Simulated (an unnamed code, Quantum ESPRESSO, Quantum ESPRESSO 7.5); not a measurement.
# Hf(0001), 6 layers: vacuum level and surface dipole

How much energy does it take to lift an electron out of Hf(0001), 6 layers, and how far do the settings matter?

Main program and level: Quantum ESPRESSO 7.5; plane-wave DFT, PBE, GBRV ultrasoft pseudopotentials (geometry and cross-check by the unnamed code with PAW datasets; geometry under PBE).

**Measured values to reproduce.**

For Hf (polycrystalline sample, no single face), “Anisotropic work function of elemental crystals” (2019, arxiv:1902.07811) quotes earlier work: work function, loosely compared (polycrystalline sample, no single face) 3.9 eV.

Most raw output is cut from this account.

**1. The starting structure**

The cell holds 6 atoms: 6 Hf. Cell: a = 3.200 Å, b = 3.200 Å, c = 28.656 Å, α = 90.0°, β = 90.0°, γ = 60.0°. It derives from Hf. Vacuum lies along c.

**2. Relaxation with the unnamed code**

A relaxation in the unnamed code fixes the structure of this slab for the runs on it.

input.yaml

```yaml
crystal:
  lattice:
    - [3.2, 0.0, 0.0]
    - [1.6, 2.7712812921, 0.0]
    - [0.0, 0.0, 28.656]
  atoms:
    - { symbol: Hf, position: [0.6666666667, 0.6666666667, 0.279173646] }
    - { symbol: Hf, position: [0.0, 0.0, 0.3675041876] }
    - { symbol: Hf, position: [0.6666666667, 0.6666666667, 0.4558347292] }
    - { symbol: Hf, position: [0.0, 0.0, 0.5441652708] }
    - { symbol: Hf, position: [0.6666666667, 0.6666666667, 0.6324958124] }
    - { symbol: Hf, position: [0.0, 0.0, 0.720826354] }
kpoints:
  mp_grid: { grid: [12, 12, 1] }
hamiltonian:
  xc: pbe
scf:
  occupations: { method: fermi_dirac, width: 0.1 }
  convergence: { dr2_threshold: 1.0e-08 }
efield:
  axis: 3
  dipole_correction: true
  ramp_position: 0.97
  ramp_width: 0.04
relax:
  f_tol: 0.01
  constraints: [{ sites: [2, 3] }]
output:
  write_potential: true
  write_density: true
  volumetric_format: npy
```

On the command line:

```
$ dft run input.yaml --threads 4 --pin off --max-ram 8192MiB --backend cpu --events-out ev --progress --plain --runs-dir out
```

It took 69 s on 4 threads of Arm Neoverse V1, shared host; peak memory 0.95 GiB; 4.5 min of CPU time.

The steps of the relaxation:

```csv
step,energy less that of the first step (eV),largest force component (eV/Å)
1,0.0000,0.6888
2,0.0131,0.9355
3,-0.1006,0.1190
4,-0.1029,0.0046
```

Relaxation step 2 was tried and not accepted.

The atoms that moved most (Å):

| atom | dx | dy | dz | length |
| --- | --- | --- | --- | --- |
| Hf2 | 0.000 | 0.000 | -0.079 | 0.079 |
| Hf5 | 0.000 | 0.000 | 0.079 | 0.079 |
| Hf6 | 0.000 | 0.000 | -0.071 | 0.071 |
| Hf1 | 0.000 | 0.000 | 0.071 | 0.071 |

The relaxation lowers the energy by 17 meV an atom. Held were the atoms numbered 3 and 4; the forces quoted are those on the free ones.

Read from the output:

```
free energy                     : -94326.3612 eV
energy at zero smearing         : -94326.2439 eV
smearing term TS                : 0.2348 eV
Fermi energy                    : 8.560 eV
symmetry operations             : 6
work function of the upper face : 4.333 eV
work function of the lower face : 4.333 eV
dipole along the normal         : 8.85e-7 e·Å
```

**3. Self-consistent run**

The work function is the vacuum level less the Fermi level, so the run needs a vacuum wide enough for a flat potential.

Level of this step: plane-wave DFT, PBE, GBRV ultrasoft pseudopotentials (Quantum ESPRESSO 7.5).

scf.in

```
&control
  prefix = 'scf'
  outdir = './out'
  pseudo_dir = './pseudo'
  calculation = 'scf'
  tprnfor = .true.
/
&system
  ibrav = 0
  nat = 6
  ntyp = 1
  ecutwfc = 40
  ecutrho = 200
  occupations = 'smearing'
  smearing = 'mv'
  degauss = 0.02
/
&electrons
  conv_thr = 1e-07
  mixing_beta = 0.4
  electron_maxstep = 120
  mixing_mode = 'local-TF'
/
ATOMIC_SPECIES
  Hf  178.4900  hf_pbe_v1.uspp.F.UPF
CELL_PARAMETERS angstrom
  3.19999999999411 0.00000000000000 0.00000000000000
  1.59999999999705 2.77128129210510 0.00000000000000
  0.00000000000000 0.00000000000000 28.65600000000000
ATOMIC_POSITIONS crystal
  Hf  0.666666666667 0.666666666667 0.281643087526
  Hf  0.000000000000 -0.000000000000 0.364754125140
  Hf  0.666666666667 0.666666666667 0.455834729200
  Hf  0.000000000000 0.000000000000 0.544165270800
  Hf  0.666666666667 0.666666666667 0.635245868097
  Hf  -0.000000000000 0.000000000000 0.718356906399
K_POINTS automatic
  12 12 1 0 0 0
```

On the command line:

```
$ OMP_NUM_THREADS=1 mpirun -n 4 pw.x -nk 4 -in scf.in > scf.out
```

Read from the output:

| Item | Value |
| --- | --- |
| free energy | -12974.9929 eV |
| Fermi energy | 5.820 eV |

The run needed 20 iterations to bring the estimated error under 1e-07 Ry; the largest force on any atom, held or free, is 0.13 eV/Å.

**4. Electrostatic potential**

plot_num = 11 writes the bare and Hartree potential. It leaves out exchange and correlation, which fade slowly, so it flattens close to the surface.

pot.in

```
&inputpp
  prefix = 'scf'
  outdir = './out'
  filplot = 'pot.dat'
  plot_num = 11
/
```

On the command line:

```
$ OMP_NUM_THREADS=1 mpirun -n 4 pp.x -in pot.in > pot.out
```

Numbers from this step:

| Item | Value |
| --- | --- |
| work function of the upper face | 4.417 eV |
| slope of the potential above | 0.002389 eV/Å |
| upper vacuum line continued to the top atoms, over the Fermi level | 4.404 eV |
| work function of the lower face | 4.417 eV |
| slope of the potential below | -0.001711 eV/Å |
| lower vacuum line continued to the bottom atoms, over the Fermi level | 4.407 eV |

The potential energy, planar mean oscillates, so the rows of the table below give means over windows of 2.48 Å about each position, cut where the curve ends. Its maxima inside the range that stand out by 2 % of the span (Å: eV): 9.3: -1.47, 11.8: -0.268, 13.1: -7.10, 14.3: -0.776, 15.6: -7.10, 16.9: -0.268, 19.3: -1.47. Its minima: 7.8: -7.79, 10.7: -7.46, 12.7: -7.44, 13.3: -7.39, 15.3: -7.39, 15.9: -7.44, 17.9: -7.46, 20.9: -7.79.

Electrostatic potential energy of an electron; zero at the Fermi level. The potential energy, planar mean by z; means over each step:

```
z (Å)  potential energy, planar mean (eV)
 1.24                                4.42
 3.72                                4.40
 6.20                                1.86
 8.68                               -5.35
11.16                               -4.58
13.64                               -4.88
16.12                               -4.69
18.60                               -5.15
21.08                               -4.24
23.56                                4.13
26.04                                4.42
28.52                                4.42
```

Electrostatic potential energy in the ca plane at fractional y = 0.000, with atoms of Hf within 0.2 Å of it. With pseudopotentials it is smooth inside the atoms' cores, unlike the true potential.

Ten even steps from '0' (-19 eV) to '9' (4 eV), each cell a mean:
```
20461158888887303610578888862046015899999999
51000378766777520003677666775100037899999999
76445787633467764456876434677544578999999999
88777887421257887778875212578877789999999999
87666787522367876667875323577766678999999999
63112577655577641125777555776311257899999999
30120268877887400201578778873011026899999999
20792058888887306930478888861089105799999999
```
Columns run along c (16.0 Å, from fractional 0.33 to 0.89 of the cell; values clipped at the 3rd and 97th percentile), rows up along a (3.2 Å). Atoms in or near the plane, at fractional coordinates: Hf at (0.36, 0.00), Hf at (0.54, 0.00), Hf at (0.72, 0.00).

A straight line through the vacuum has a slope of 2 meV/Å; the tail of the density may enter that fit.

**5. Planar and running averages**

A running mean over one period damps the atomic wiggles and leaves the mean of this pseudopotential's potential.

avg.in

```
1
pot.dat
1.0
453
3
4.7832747667
```

On the command line:

```
$ OMP_NUM_THREADS=1 average.x < avg.in > avg.out
```

Numbers from this step:

| Quantity | Value |
| --- | --- |
| average.x's running mean inside the slab, on the run's own zero | 1.048 eV |
| mean potential by an exact Fourier window inside the slab, on the run's own zero | 1.048 eV |

The potential energy (planar mean) oscillates, so the rows of the table below give means over windows of 2.53 Å about each position, cut where the curve ends. Its maxima inside the range that stand out by 2 % of the span (Å: eV): 9.2: -1.43, 11.8: -0.251, 13.1: -7.10, 14.4: -0.736, 15.6: -7.10, 16.9: -0.251, 19.4: -1.43. Its minima: 7.7: -7.81, 10.8: -7.47, 12.8: -7.43, 13.3: -7.41, 15.3: -7.41, 15.9: -7.43, 17.9: -7.47, 20.9: -7.81.

Electrostatic potential energy of an electron; zero at the Fermi level; window 2.5312 Å. Potential energy against z; means over each step:

```
z (Å)  planar mean (eV)  running mean (eV)
 1.26              4.42               4.42
 3.79              4.40               4.37
 6.33              1.24              0.761
 8.86             -5.39              -5.17
11.39             -4.58              -4.69
13.92             -4.88              -4.87
16.45             -4.59              -4.68
18.98             -5.31              -5.16
21.51             -2.55              -2.04
24.04              4.31               4.13
26.57              4.42               4.42
```

Where the running mean is not flat inside, average.x's window, rounded to the grid, doesn't match the spacings there.

**6. Density by pp.x**

The density shows how far the electrons spill into the vacuum.

rho.in

```
&inputpp
  prefix = 'scf'
  outdir = './out'
  filplot = 'rho.dat'
  plot_num = 0
/
```

On the command line:

```
$ OMP_NUM_THREADS=1 mpirun -n 4 pp.x -in rho.in > rho.out
```

Read from the output:

- electrons by integration: 72.00 e

The valence density, planar mean oscillates, so the rows of the table below give means over windows of 1 Å about each position, cut where the curve ends. Its maxima inside the range that stand out by 2 % of the span (Å: e/Å³): 7.9: 0.920, 8.3: 0.932, 10.3: 0.931, 10.7: 0.920, 12.9: 0.930, 13.3: 0.931, 15.3: 0.931, 15.8: 0.930, 17.9: 0.920, 18.4: 0.931, 20.4: 0.932, 20.8: 0.920. Its minima: 8.0: 0.886, 9.3: 0.219, 10.5: 0.882, 11.8: 0.173, 13.1: 0.884, 14.4: 0.186, 15.6: 0.884, 16.9: 0.173, 18.2: 0.882, 19.3: 0.219, 20.6: 0.886.

Mean over planes. The valence density, planar mean by z; means over each step:

```
z (Å)  valence density, planar mean (e/Å³)
    3                               4.2e-5
    4                               3.3e-4
    5                              0.00270
    6                               0.0199
    7                                0.176
    8                                0.858
    9                                0.350
   10                                0.666
   11                                0.586
   12                                0.250
   13                                0.861
   14                                0.322
   15                                0.561
   16                                0.684
   17                                0.214
   18                                0.806
   19                                0.433
   20                                0.580
   21                                0.666
   22                               0.0715
   23                               0.0102
   24                              0.00133
   25                               1.6e-4
   26                               2.1e-5
```

Valence density in the ca plane at fractional y = 0.000, with atoms of Hf within 0.2 Å of it. It is the smooth field of the valence electrons, not physical close to the nuclei.

Ten even steps from '0' (-2.0 e/Å³) to '9' (4.0 e/Å³), each cell a mean:
```
47979533333333479795333333334888943333333333
34675433333333346754333333333467533333333333
33343333334333333433333343333344333333333333
33333333344433333333333444333333333333333333
33333333344433333333333444333333333333333333
34454333333333344543333333333445433333333333
46997433333333358984333333334699743333333333
48519533333333487096333333334941953333333333
```
Columns run along c (16.0 Å, from fractional 0.33 to 0.89 of the cell), rows up along a (3.2 Å). Atoms in or near the plane, at fractional coordinates: Hf at (0.36, 0.00), Hf at (0.54, 0.00), Hf at (0.72, 0.00).

The density integrates to 72.000 electrons, as the 72 of the input ask.

**7. Projected density of states**

Projections on atomic orbitals tell which layers and orbitals hold the states near the zero of energy.

pdos.in

```
&projwfc
  prefix = 'scf'
  outdir = './out'
  filpdos = 'pdos'
  Emin = -2.18
  Emax = 9.82
  DeltaE = 0.1
  ngauss = 0
  degauss = 0.01
/
```

On the command line:

```
$ OMP_NUM_THREADS=1 mpirun -n 4 projwfc.x -in pdos.in > pdos.out
```

Numbers from this step:

- spilling of the projection: 0.0018

Projected DOS an atom over height of the atomic layer and energy from the Fermi level. Columns are the atomic layers from the bottom up.

Ten even steps from '0' (0.00 states/eV) to '9' (1.88 states/eV), each cell a mean:
```
868868
947749
934439
645546
788887
675576
233332
344443
443344
344443
233332
222222
111111
111111
001100
000000
000000
000000
000000
000000
000000
000000
```
Columns: height of the atomic layer (Å) from 8.07 to 20.6; rows upwards: energy from the Fermi level (eV) from -8.00 to 0.800.

The atomic orbitals miss 0.2 % of the occupied states; for empty states the projections can miss much more.

**8. Ground state: open boundaries by the effective screening medium**

The effective screening medium with bc1 puts vacuum on both sides and removes the images along the normal. The slab must sit about z = 0, symmetry is kept, and the .esm1 file holds the planar potential.

esm.in

```
&control
  prefix = 'esm'
  outdir = './out'
  pseudo_dir = './pseudo'
  calculation = 'scf'
  tprnfor = .true.
/
&system
  ibrav = 0
  nat = 6
  ntyp = 1
  ecutwfc = 40
  ecutrho = 200
  occupations = 'smearing'
  smearing = 'mv'
  degauss = 0.02
  assume_isolated = 'esm'
  esm_bc = 'bc1'
/
&electrons
  conv_thr = 1e-07
  mixing_beta = 0.4
  electron_maxstep = 120
  mixing_mode = 'local-TF'
/
ATOMIC_SPECIES
  Hf  178.4900  hf_pbe_v1.uspp.F.UPF
CELL_PARAMETERS angstrom
  3.19999999999411 0.00000000000000 0.00000000000000
  1.59999999999705 2.77128129210510 0.00000000000000
  0.00000000000000 0.00000000000000 28.65600000000000
ATOMIC_POSITIONS crystal
  Hf  0.666666666667 0.666666666667 -0.218356909436
  Hf  0.000000000000 -0.000000000000 -0.135245871823
  Hf  0.666666666667 0.666666666667 -0.044165267762
  Hf  0.000000000000 0.000000000000 0.044165273838
  Hf  0.666666666667 0.666666666667 0.135245871134
  Hf  -0.000000000000 0.000000000000 0.218356909436
K_POINTS automatic
  12 12 1 0 0 0
```

On the command line:

```
$ OMP_NUM_THREADS=1 mpirun -n 4 pw.x -nk 4 -in esm.in > esm.out
```

Numbers from this step:

```
free energy                                                    : -12974.9928 eV
Fermi energy                                                   : -4.419 eV
vacuum line at the lower end of the cell, over the Fermi level : 4.419 eV
vacuum line at the upper end of the cell, over the Fermi level : 4.419 eV
```

The potential energy, planar mean oscillates, so the rows of the table below give means over windows of 2.54 Å about each position, cut where the curve ends. Its maxima inside the range that stand out by 2 % of the span (Å: eV): -5.1: -1.41, -2.6: -0.254, -1.3: -7.10, 0.0: -0.715, 1.3: -7.10, 2.6: -0.254, 5.1: -1.41. Its minima: -6.6: -7.81, -3.5: -7.46, -1.5: -7.41, -0.9: -7.41, 0.9: -7.41, 1.5: -7.41, 3.5: -7.46, 6.6: -7.81.

Electrostatic potential energy of an electron; zero at the Fermi level. Table of potential energy, planar mean by z; means over each step:

| z (Å) | potential energy, planar mean (eV) |
| --- | --- |
| -13.00 | 4.42 |
| -10.46 | 4.39 |
| -7.92 | 0.838 |
| -5.38 | -5.38 |
| -2.84 | -4.59 |
| -0.30 | -4.89 |
| 2.24 | -4.59 |
| 4.78 | -5.32 |
| 7.32 | -1.91 |
| 9.86 | 4.34 |
| 12.40 | 4.42 |

The vacuum levels are read from the outermost 0.7 Å of the cell on either side.

The run needed 46 iterations to bring the estimated error under 1e-07 Ry; the largest force on any atom, held or free, is 0.14 eV/Å.

The upper level is 4.419 eV against 4.417 eV from the periodic run.

**9. Ground state: LDA, GBRV ultrasoft**

Next, another level on the same atoms.

Level of this step: plane-wave DFT, LDA, GBRV ultrasoft pseudopotentials (Quantum ESPRESSO 7.5).

gbrv-lda.in

```
&control
  prefix = 'gbrv-lda'
  outdir = './out'
  pseudo_dir = './pseudo'
  calculation = 'scf'
  tprnfor = .true.
/
&system
  ibrav = 0
  nat = 6
  ntyp = 1
  ecutwfc = 40
  ecutrho = 200
  occupations = 'smearing'
  smearing = 'mv'
  degauss = 0.02
/
&electrons
  conv_thr = 1e-07
  mixing_beta = 0.4
  electron_maxstep = 120
  mixing_mode = 'local-TF'
/
ATOMIC_SPECIES
  Hf  178.4900  hf_lda_v1.uspp.F.UPF
CELL_PARAMETERS angstrom
  3.19999999999411 0.00000000000000 0.00000000000000
  1.59999999999705 2.77128129210510 0.00000000000000
  0.00000000000000 0.00000000000000 28.65600000000000
ATOMIC_POSITIONS crystal
  Hf  0.666666666667 0.666666666667 0.281643087526
  Hf  0.000000000000 -0.000000000000 0.364754125140
  Hf  0.666666666667 0.666666666667 0.455834729200
  Hf  0.000000000000 0.000000000000 0.544165270800
  Hf  0.666666666667 0.666666666667 0.635245868097
  Hf  -0.000000000000 0.000000000000 0.718356906399
K_POINTS automatic
  12 12 1 0 0 0
```

On the command line:

```
$ OMP_NUM_THREADS=1 mpirun -n 4 pw.x -nk 4 -in gbrv-lda.in > gbrv-lda.out
```

Numbers from this step:

| Item | Value |
| --- | --- |
| free energy | -12943.0166 eV |
| Fermi energy | 5.581 eV |

**10. Potential by pp.x**

gbrv-lda.pot.in

```
&inputpp
  prefix = 'gbrv-lda'
  outdir = './out'
  filplot = 'gbrv-lda.pot.dat'
  plot_num = 11
/
```

On the command line:

```
$ OMP_NUM_THREADS=1 mpirun -n 4 pp.x -in gbrv-lda.pot.in > gbrv-lda.pot.out
```

This step gave:

| Quantity | Value |
| --- | --- |
| work function of the upper face | 4.523 eV |
| slope of the potential above | 0.001570 eV/Å |
| upper vacuum line continued to the top atoms, over the Fermi level | 4.515 eV |
| work function of the lower face | 4.523 eV |
| slope of the potential below | -0.001104 eV/Å |
| lower vacuum line continued to the bottom atoms, over the Fermi level | 4.517 eV |

The upper face goes from 4.417 eV (PBE, GBRV) to 4.523 eV, a change of +0.107 eV.

**11. Ground state: PBE, SPMS norm-conserving**

Level of this step: plane-wave DFT, PBE, SPMS norm-conserving pseudopotentials (Quantum ESPRESSO 7.5).

spms-pbe.in is the input of step 9 with these lines changed:

```diff
@@ -1,3 +1,3 @@
 &control
-  prefix = 'gbrv-lda'
+  prefix = 'spms-pbe'
   outdir = './out'
@@ -11,4 +11,4 @@
   ntyp = 1
-  ecutwfc = 40
-  ecutrho = 200
+  ecutwfc = 60
+  ecutrho = 240
   occupations = 'smearing'
@@ -24,3 +24,3 @@
 ATOMIC_SPECIES
-  Hf  178.4900  hf_lda_v1.uspp.F.UPF
+  Hf  178.4900  72_Hf_12_2.3_3.0_pbe_n_v1.0.upf
 CELL_PARAMETERS angstrom
```

On the command line:

```
$ OMP_NUM_THREADS=1 mpirun -n 4 pw.x -nk 4 -in spms-pbe.in > spms-pbe.out
```

Read from the output:

```
free energy  : -9219.7029 eV
Fermi energy : 5.681 eV
```

**12. Potential by pp.x**

spms-pbe.pot.in

```
&inputpp
  prefix = 'spms-pbe'
  outdir = './out'
  filplot = 'spms-pbe.pot.dat'
  plot_num = 11
/
```

On the command line:

```
$ OMP_NUM_THREADS=1 mpirun -n 4 pp.x -in spms-pbe.pot.in > spms-pbe.pot.out
```

This step gave:

| Quantity | Value |
| --- | --- |
| work function of the upper face | 4.329 eV |
| slope of the potential above | 0.001277 eV/Å |
| upper vacuum line continued to the top atoms, over the Fermi level | 4.322 eV |
| work function of the lower face | 4.329 eV |
| slope of the potential below | -8.80e-4 eV/Å |
| lower vacuum line continued to the bottom atoms, over the Fermi level | 4.324 eV |

The upper face goes from 4.417 eV (PBE, GBRV) to 4.329 eV, a change of -0.088 eV from the pseudopotentials and their cutoffs.

**13. SCF with pw.x: PBE, SG15 norm-conserving**

Level of this step: plane-wave DFT, PBE, SG15 norm-conserving pseudopotentials (Quantum ESPRESSO 7.5).

sg15-pbe.in is the input of step 11 with these lines changed:

```diff
@@ -1,3 +1,3 @@
 &control
-  prefix = 'spms-pbe'
+  prefix = 'sg15-pbe'
   outdir = './out'
@@ -24,3 +24,3 @@
 ATOMIC_SPECIES
-  Hf  178.4900  72_Hf_12_2.3_3.0_pbe_n_v1.0.upf
+  Hf  178.4900  Hf_ONCV_PBE-1.2.upf
 CELL_PARAMETERS angstrom
```

On the command line:

```
$ OMP_NUM_THREADS=1 mpirun -n 4 pw.x -nk 4 -in sg15-pbe.in > sg15-pbe.out
```

This step gave:

* free energy: -36524.4087 eV
* Fermi energy: 10.76 eV

(Part 1 of 2 ends here.)

[Logs are printed without paths, hosts, clocks, repeated set-up lines and the standing remarks that a program may print on its own settings, such as how far it seeks lower states.]

[Hosts, paths, dates, database ids (printed as entryN), source tags and the programs' standing remarks are cut or masked in the printed files.]

[Maps of the electrostatic potential energy from the unnamed code leave out the sawtooth potential of an applied field or a dipole correction, so their vacuum need not be flat; planar profiles and work functions include it.]
